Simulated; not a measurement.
# Screened interactions in CsNdS2 (R-3m)

How strongly is the local Coulomb interaction screened in CsNdS2 (R-3m)?

Main program and level: unnamed code; non-magnetic LDA, then constrained RPA, plane waves, PAW.

## Step 1: Set-up

The structure is trigonal, space group R-3m (No. 166). Conventional cell: a = 4.232 Å, b = 4.232 Å, c = 24.343 Å, α = 90.00°, β = 90.00°, γ = 120.00°. Cs has 6 S at 3.52 Å nearest. Nearest to Nd lie 6 S at 2.88 Å. Nearest to S lie 3 Nd at 2.88 Å and 3 Cs at 3.52 Å. Farther neighbours and most contacts between anions are not listed.

The cell and positions are those that the Materials Project relaxed with its own functionals (PBE, PBE+U or r2SCAN), kept fixed. The program's search for lower electronic states was switched off, so nothing shows that the state found is the lowest. Spin-orbit coupling is left out unless a step names it. The default PAW set here is soft_2. Its files were made with PBE.

## Step 2: LDA bands and orbital weights

This step: DFT, LDA, plane waves, PAW.

Input file input.yaml:

```yaml
crystal:
  lattice:
    - [-6.679785, -3.68724486, 3.68724486]
    - [-3.68724486, -6.679785, 3.68724486]
    - [-3.68724486, -3.68724486, 6.679785]
  atoms:
    - { symbol: Cs, position: [0.0, 0.0, 0.0] }
    - { symbol: Nd, position: [0.5, 0.5, 0.5] }
    - { symbol: S, position: [0.77102832, 0.77102832, 0.77102832] }
    - { symbol: S, position: [0.22897168, 0.22897168, 0.22897168] }
kpoints:
  mp_grid: { grid: [6, 6, 6] }
  band_path:
    path:
      - [[0.0, 0.0, 0.0], [0.5, 0.5, 0.5], [0.81822064, 0.18177936, 0.5]]
      - [[0.5, -0.18177936, 0.18177936], [0.5, 0.0, 0.0], [0.0, 0.0, 0.0], [0.34088968, -0.34088968, 0.0]]
      - [[0.65911032, 0.0, 0.34088968], [0.5, 0.0, 0.5], [0.0, 0.0, 0.0]]
    npoints: 10
hamiltonian:
  xc: lda
scf:
  occupations: { method: gaussian, width: 0.08 }
  n_extra_bands: 21
  max_iter: 150
  lower_state_search: "off"
output:
  eigenvalues: true
  fatbands: true
  write_density: true
  write_potential: true
  elf: true
  volumetric_format: npy
```

Run with:

```bash
$ dft run input.yaml --threads 4 --pin off --max-ram 9216MiB --backend cpu --events-out ev --progress --plain --runs-dir out
```

Numbers of over 12 decimals in the logs are rounded to 6 here.

What it wrote:

```text
basis.fft_grid_basis auto: the FFT boxes are laid along the combinations [[1, -1, 0], [0, 1, 0], [0, -1, 1]] of the cell's own vectors, 4.232, 8.474 and 4.232 Å long. The dense box has 30×60×30 points. Along the cell's own vectors, as sized, it would have 60×60×60, 4.00 times as many. Of the 12 symmetry operations that the crystal satisfies within crystal.symmetry.tolerance (time reversal apart; of a slab, those that [...]
Nd: projections on atomic orbitals take those of the free atom [Kr 4d10] 4f4 5s2 5p6 5d0 6s2, of charge +0.00 (hamiltonian.pseudopotentials.projection_atoms); the dataset's partial waves leave at most 1.1e-3 of an orbital's norm unspanned inside its sphere
scf.n_extra_bands = 21 over 18 filled bands (N_el = 35.0): the run solves 39 bands
Engine: dft, aarch64-unknown-linux-gnu
Pseudopotentials: kind: paw
Pseudopotential: Cs, paw, valence charge 9, recommended cutoff 420 eV (normal), Cs.paw
Pseudopotential: Nd, paw, valence charge 14, recommended cutoff 420 eV (normal), Nd.paw
Pseudopotential: S, paw, valence charge 6, recommended cutoff 420 eV (normal), S.paw
Functional definition: SPW92
  exchange = slater_x
  correlation = pw_c
Crystal: 4 atoms, lattice volume = 125.860 Å³
Basis set: ecut = 420 eV, 2439 PW (Γ), FFT grids on a1−a2, a2, −a2+a3
Bands: 39, of which v1, the nominal top of the filled ones, is band 18 counted from 1 (17 counted from 0)
Symmetry: 12 space group operations
Space group: R-3m (ITA 166), of the structure as read, at distance tolerance 5.0e-5 Å
k-points: 32 of 216
Non-local potential: Cs, projectors of the file, l = 0: 3, l = 1: 2, l = 2: 2, l = 3: 2
Non-local potential: Nd, projectors of the file, l = 0: 3, l = 1: 2, l = 2: 2, l = 3: 3
Non-local potential: S, projectors of the file, l = 0: 2, l = 1: 2, l = 2: 2
PAW form: soft (Blöchl's): semilocal exchange-correlation on the pseudo side does not see the compensation charge
PAW frozen core: Cs, regenerated for the run's functional, and the local potential with it (the file was generated under x = pbe(κ = 0.804, μ = 0.219515), c = pbe(β = 0.066725))
PAW frozen core: Nd, regenerated for the run's functional, and the local potential with it (the file was generated under x = pbe(κ = 0.804, μ = 0.219515), c = pbe(β = 0.066725))
PAW frozen core: S, regenerated for the run's functional, and the local potential with it (the file was generated under x = pbe(κ = 0.804, μ = 0.219515), c = pbe(β = 0.066725))
PAW one-centre angular grid: Cs, 194 points (default); XC on 64 Gauss nodes
PAW one-centre angular grid: Nd, 590 points (default); XC on 64 Gauss nodes
PAW one-centre angular grid: S, 110 points (default); XC on 64 Gauss nodes
Initial density: superposition of atomic densities (neutral atoms: chi_scale 0, normalization atom), corrected by the library's trained network
Initial wavefunctions: pseudopotential atomic-orbital guess
Functional: x = slater, c = lda
SCF iter   1: F=—  HF=-14393.312351 eV  |F-HF|=—  |Δ(HF+E_count)|=         —  Δρ=1.04e-2  dr2=1.79e-1  ethr=1.77e-3  ⟨swp⟩=5.5  Hψ=5885  notcnv=0  defer=189
preconditioner: auto → LDOS  [metal: Δε(μ)=0.000 eV  Ē_g=12.148 eV  σ=0.080 eV  W_gap=0.00  n_scr=28 (ndim 8)  ℏωp=18.4 eV  f_vac=0.018  D(μ)=49.51/eV (n_scr^D=1268)  β→1.0]
SCF iter   2: F=—  HF=-14393.361965 eV  |F-HF|=—  |Δ(HF+E_count)|=   4.96e-2  Δρ=3.36e-2  dr2=5.08e-1  ethr=5.13e-4  ⟨swp⟩=2.3  Hψ=2005  notcnv=0  defer=293  recentre
SCF iter   3: F=—  HF=-14393.381345 eV  |F-HF|=—  |Δ(HF+E_count)|=   1.94e-2  Δρ=4.50e-2  dr2=9.10e-1  ethr=5.13e-4  ⟨swp⟩=2.0  Hψ=1574  notcnv=0  defer=293
SCF iter   4: F=—  HF=-14393.295180 eV  |F-HF|=—  |Δ(HF+E_count)|=   8.62e-2  Δρ=7.08e-3  dr2=5.13e-2  ethr=5.13e-4  ⟨swp⟩=1.8  Hψ=1517  notcnv=0  defer=218
SCF iter   5: F=—  HF=-14393.288806 eV  |F-HF|=—  |Δ(HF+E_count)|=   6.37e-3  Δρ=4.50e-3  dr2=1.75e-2  ethr=1.47e-4  ⟨swp⟩=1.0  Hψ=950  notcnv=0  defer=218
SCF iter   6: F=—  HF=-14393.292369 eV  |F-HF|=—  |Δ(HF+E_count)|=   3.56e-3  Δρ=6.96e-3  dr2=1.94e-2  ethr=5.00e-5  ⟨swp⟩=1.0  Hψ=970  notcnv=0  defer=209
SCF iter   7: F=—  HF=-14393.288569 eV  |F-HF|=—  |Δ(HF+E_count)|=   3.80e-3  Δρ=5.14e-3  dr2=1.26e-2  ethr=5.00e-5  ⟨swp⟩=1.0  Hψ=950  notcnv=0  defer=209
SCF iter   8: F=—  HF=-14393.286140 eV  |F-HF|=—  |Δ(HF+E_count)|=   2.43e-3  Δρ=1.46e-3  dr2=2.43e-3  ethr=3.61e-5  ⟨swp⟩=1.0  Hψ=950  notcnv=0  defer=209
SCF iter   9: F=—  HF=-14393.286343 eV  |F-HF|=—  |Δ(HF+E_count)|=   2.03e-4  Δρ=2.05e-3  dr2=1.12e-3  ethr=6.93e-6  ⟨swp⟩=2.0  Hψ=1178  notcnv=0  defer=209
SCF iter  10: F=—  HF=-14393.285770 eV  |F-HF|=—  |Δ(HF+E_count)|=   5.72e-4  Δρ=8.60e-4  dr2=2.12e-4  ethr=3.19e-6  ⟨swp⟩=1.0  Hψ=950  notcnv=0  defer=209
SCF iter  11: F=—  HF=-14393.285660 eV  |F-HF|=—  |Δ(HF+E_count)|=   1.10e-4  Δρ=2.30e-4  dr2=1.95e-5  ethr=6.07e-7  ⟨swp⟩=1.2  Hψ=958  notcnv=0  defer=209
SCF iter  12: F=—  HF=-14393.285657 eV  |F-HF|=—  |Δ(HF+E_count)|=   3.71e-6  Δρ=8.40e-5  dr2=3.34e-6  ethr=5.57e-8  ⟨swp⟩=1.8  Hψ=1010  notcnv=0  defer=209
SCF iter  13: F=—  HF=-14393.285656 eV  |F-HF|=—  |Δ(HF+E_count)|=   5.02e-7  Δρ=1.66e-5  dr2=1.32e-7  ethr=9.55e-9  ⟨swp⟩=1.8  Hψ=1011  notcnv=0  defer=209
SCF iter  14: F=-14393.285656 eV  HF=-14393.285656 eV  |F-HF|=1.41e-9  |Δ(HF+E_count)|=   2.25e-8  Δρ=1.86e-6  dr2=3.47e-9  ethr=2.86e-10  ⟨swp⟩=9.8  Hψ=5580  notcnv=0
SCF 1 converged in 14 iterations: F = -14393.285656 eV  dr2 = 3.47e-9
  greatest PAW one-centre occupation: 0.984 electrons in one spin orbital (limit 2), on the Nd atom at site 1 (counted from 0), in its partial waves of l = 0
NSCF: frozen V_eff on 73 k-points
SCF converged after 14 iterations
Free energy (F): -14393.285656 eV
Harris-Foulkes:  -14393.285656 eV  (|F-HF|=1.41e-9)
Internal energy: -14393.124692 eV  (E = F + TS)
E sigma→0 (E₀):  -14393.205174 eV
Entropy (-TS):   -0.160965 eV (-40.241 meV/atom)
Fermi energy:    7.309968 eV
--- Per-component energies (eV) ---
  E_band       = -107.420792
  E_kinetic    = 717.861732
  E_local      = -1663.527672  (includes V_loc(G=0)·N_el)
  E_nonlocal   = 140.089658
  E_hartree    = 652.326944
  E_xc         = -589.538671
  E_vxc        = -546.010115  (∫ρ·V_xc dr)
  E_paw        = -11655.205031  (= ΣΔE_a)
  E_vpaw       = -60.488391  (= ΣTr[D̂ρ^β])
  E_aug_tail   = 0.000002  (compensation charges beyond the density's cutoff)
  E_ewald      = -1996.420014
  E_core_change = 1.288361  (= ΣΔE_core)
  E_smearing   = -0.160965  (= −TS)
  E_closure    = -0.000000  (closes the sum)
  Σ components = -14393.285656   (vs F -14393.285656, Δ=0.00e0)
--- Band table (eV; the first three rows and the last of 32) ---
  k-point 0: bands = [... 14 lower, 5.5434, 5.5434, 7.2998, 7.3547, 7.3547, 7.4368, 7.7545, 7.7775, ... 17 higher]
  k-point 1: bands = [... 14 lower, 5.4171, 5.4218, 7.3083, 7.3498, 7.3522, 7.4164, 7.5241, 7.6475, ... 17 higher]
  k-point 2: bands = [... 14 lower, 5.2325, 5.3070, 7.3049, 7.3140, 7.3464, 7.3734, 7.3903, 7.5065, ... 17 higher]
  k-point 31: bands = [... 14 lower, 5.4721, 5.4721, 7.2827, 7.3529, 7.3529, 7.4368, 7.5921, 7.7420, ... 17 higher]
```

The job ended after 7.2 s (4 threads of Arm Neoverse V1, shared host; peak memory 0.53 GiB; 27 s of CPU time).

The electronic bands at the labelled points (eV, zero at the Fermi level):

| point | band 14 | band 15 | band 16 | band 17 | band 18 | band 19 | band 20 | band 21 |
| --- | --- | --- | --- | --- | --- | --- | --- | --- |
| Γ | -1.89 | -1.77 | -1.77 | -0.01 | 0.04 | 0.04 | 0.13 | 0.44 |
| halfway | -2.17 | -1.80 | -1.80 | -0.02 | 0.04 | 0.04 | 0.13 | 0.34 |
| T | -2.53 | -1.84 | -1.84 | -0.03 | 0.04 | 0.04 | 0.13 | 0.28 |
| halfway | -2.42 | -2.20 | -1.85 | 0.01 | 0.02 | 0.04 | 0.09 | 0.16 |
| H2 | -2.53 | -2.51 | -2.17 | -0.01 | -0.01 | 0.01 | 0.04 | 0.08 |
| jump to H0 | -2.53 | -2.51 | -2.17 | -0.01 | -0.01 | 0.01 | 0.04 | 0.08 |
| halfway | -2.50 | -2.44 | -2.11 | -0.02 | -0.02 | 0.02 | 0.04 | 0.08 |
| L | -2.45 | -2.44 | -2.12 | -0.03 | -0.02 | 0.00 | 0.05 | 0.07 |
| halfway | -2.64 | -2.00 | -1.90 | 0.00 | 0.03 | 0.04 | 0.08 | 0.12 |
| Γ | -1.89 | -1.77 | -1.77 | -0.01 | 0.04 | 0.04 | 0.13 | 0.44 |
| halfway | -2.48 | -2.28 | -1.91 | 0.01 | 0.02 | 0.04 | 0.08 | 0.14 |
| S0 | -2.53 | -2.52 | -2.15 | -0.01 | -0.01 | 0.00 | 0.04 | 0.08 |
| jump to S2 | -2.53 | -2.52 | -2.15 | -0.01 | -0.01 | 0.00 | 0.04 | 0.08 |
| halfway | -2.42 | -2.39 | -2.13 | -0.02 | -0.01 | 0.03 | 0.05 | 0.09 |
| F | -2.56 | -1.99 | -1.99 | -0.02 | -0.01 | 0.02 | 0.05 | 0.09 |
| halfway | -2.73 | -2.04 | -2.04 | 0.00 | 0.03 | 0.04 | 0.08 | 0.12 |
| Γ | -1.89 | -1.77 | -1.77 | -0.01 | 0.04 | 0.04 | 0.13 | 0.44 |

Of the projections kept (Nd 5d, Nd 4f, S 3p), the largest for each band there; the rest of the weight can lie on other orbitals:

| point | band 14 | band 15 | band 16 | band 17 | band 18 | band 19 | band 20 | band 21 |
| --- | --- | --- | --- | --- | --- | --- | --- | --- |
| Γ | S 3p 0.77 | S 3p 0.77 | S 3p 0.77 | Nd 4f 0.99 | Nd 4f 1.00 | Nd 4f 1.00 | Nd 4f 1.00 | Nd 4f 0.79 |
| T | S 3p 0.67 | S 3p 0.78 | S 3p 0.78 | Nd 4f 0.99 | Nd 4f 1.00 | Nd 4f 1.00 | Nd 4f 1.00 | Nd 4f 0.84 |
| H2 | S 3p 0.83 | S 3p 0.82 | S 3p 0.90 | Nd 4f 0.97 | Nd 4f 0.98 | Nd 4f 0.95 | Nd 4f 0.98 | Nd 4f 0.97 |
| H0 | S 3p 0.83 | S 3p 0.82 | S 3p 0.90 | Nd 4f 0.97 | Nd 4f 0.98 | Nd 4f 0.95 | Nd 4f 0.98 | Nd 4f 0.97 |
| L | S 3p 0.77 | S 3p 0.85 | S 3p 0.87 | Nd 4f 1.00 | Nd 4f 0.99 | Nd 4f 0.99 | Nd 4f 1.00 | Nd 4f 0.98 |
| Γ | S 3p 0.77 | S 3p 0.77 | S 3p 0.77 | Nd 4f 0.99 | Nd 4f 1.00 | Nd 4f 1.00 | Nd 4f 1.00 | Nd 4f 0.79 |

ELF in the ac plane of the conventional cell at fractional y = 0.000, with atoms of Cs and Nd and S within 0.2 Å of it. It is the smooth field of the valence electrons, not physical close to the nuclei.

Ten even steps from '_' (0.01) to '@' (0.85), each cell a mean:
```
**%%@@%%++::______--##@@@@##
----::..::--++++==--....::--
____..--++**######**==::____
::....__..::::--::........::
%%%%##++::..........==**%%%%
--**@@@@##==..__::++@@@@%%==
@@%%##++::........::==**%%%%
..____..==**##%%##++::..__..
______..--++++**++==::______
______..::----------::..____
::::..::==##%%%%##**--....::
**%%%%++::..----::..--##@@##
##%%##==::::====--::::**%%%%
......::++##%%%%%%**--......
______....::::::::::..______
______..==**####**++--..____
::......--++**##**==::....::
@@@@%%**==..____..::++##@@@@
--**@@@@##--____..++%%@@%%==
%%%%**==::....::....--++##%%
....__....::----::::........
____..--++##%%%%##**==::____
++==--::..::====--::..::==++
==##@@@@##::____..==%%@@%%++
```
Columns run along a (4.2 Å), rows up along c (24.3 Å), edges of the conventional cell, whose origin can differ from the input's. Atoms in or near the plane, at fractional coordinates: Cs at (0.00, 0.00), Nd at (0.00, 0.50), S at (0.00, 0.77), S at (0.00, 0.23).

Valence density in the ac plane of the conventional cell at fractional y = 0.000, with atoms of Cs and Nd and S within 0.2 Å of it. It is the smooth field of the valence electrons, not physical close to the nuclei.

Values in e/Å³, 24 rows by 14 columns, each cell a mean:
```
0.7 0.9 0.8 0.5 0.2 0.1 0.0 0.0 0.0 0.1 0.3 0.6 0.9 0.8
0.1 0.1 0.1 0.1 0.1 0.1 0.1 0.1 0.1 0.1 0.1 0.1 0.1 0.1
0.0 0.0 0.0 0.1 0.1 0.2 0.3 0.3 0.2 0.2 0.1 0.1 0.0 0.0
0.1 0.1 0.1 0.1 0.1 0.2 0.3 0.3 0.2 0.1 0.1 0.1 0.1 0.1
0.7 0.6 0.4 0.3 0.2 0.1 0.1 0.2 0.1 0.1 0.2 0.3 0.5 0.6
0.6 1.0 0.9 0.5 0.2 0.1 0.1 0.0 0.1 0.1 0.3 0.7 1.1 0.8
0.5 0.4 0.3 0.1 0.1 0.1 0.0 0.0 0.1 0.1 0.1 0.2 0.3 0.4
0.0 0.0 0.0 0.1 0.1 0.2 0.2 0.2 0.2 0.1 0.1 0.0 0.0 0.0
0.0 0.0 0.0 0.0 0.1 0.1 0.2 0.2 0.2 0.1 0.1 0.0 0.0 0.0
0.0 0.0 0.0 0.0 0.1 0.1 0.1 0.1 0.1 0.1 0.1 0.0 0.0 0.0
0.2 0.2 0.1 0.1 0.1 0.2 0.2 0.2 0.2 0.2 0.1 0.1 0.1 0.2
2.8 2.8 1.8 0.7 0.2 0.1 0.1 0.1 0.1 0.1 0.3 1.1 2.4 2.9
2.5 2.3 1.4 0.5 0.2 0.1 0.1 0.1 0.1 0.1 0.3 0.9 1.9 2.5
0.1 0.1 0.1 0.1 0.1 0.2 0.2 0.2 0.2 0.1 0.1 0.1 0.1 0.1
0.0 0.0 0.0 0.0 0.1 0.1 0.1 0.1 0.1 0.1 0.0 0.0 0.0 0.0
0.0 0.0 0.0 0.1 0.1 0.2 0.2 0.3 0.2 0.1 0.1 0.0 0.0 0.0
0.0 0.0 0.0 0.1 0.1 0.1 0.2 0.2 0.2 0.1 0.1 0.1 0.0 0.0
0.6 0.6 0.4 0.2 0.1 0.1 0.0 0.0 0.0 0.1 0.1 0.3 0.5 0.6
0.6 1.0 0.9 0.5 0.2 0.1 0.1 0.1 0.1 0.1 0.3 0.7 1.1 0.8
0.5 0.4 0.3 0.2 0.1 0.2 0.2 0.2 0.2 0.1 0.2 0.2 0.4 0.5
0.0 0.0 0.1 0.1 0.1 0.2 0.3 0.3 0.2 0.2 0.1 0.1 0.0 0.0
0.0 0.0 0.0 0.1 0.1 0.2 0.2 0.3 0.2 0.2 0.1 0.1 0.0 0.0
0.2 0.2 0.1 0.1 0.1 0.1 0.1 0.1 0.1 0.1 0.1 0.1 0.2 0.2
0.6 0.9 0.9 0.6 0.2 0.1 0.0 0.0 0.0 0.1 0.4 0.8 1.0 0.7
```
Columns run along a (4.2 Å), rows up along c (24.3 Å), edges of the conventional cell, whose origin can differ from the input's. Atoms in or near the plane, at fractional coordinates: Cs at (0.00, 0.00), Nd at (0.00, 0.50), S at (0.00, 0.77), S at (0.00, 0.23).

[end of part 1 of 2]

[Paths, hosts, dates, memory and timing lines, banners, echoed tables and standing remarks are left out of the program output.]

[Logs are printed without paths, hosts, clocks, repeated set-up lines and the standing remarks that a program may print on its own settings, such as how far it seeks lower states.]

[Runs of the session that timed out or met a known fault of the program may be left out.]

[Hosts, paths, dates, database ids (printed as entryN), source tags and the programs' standing remarks are cut or masked in the printed files.]
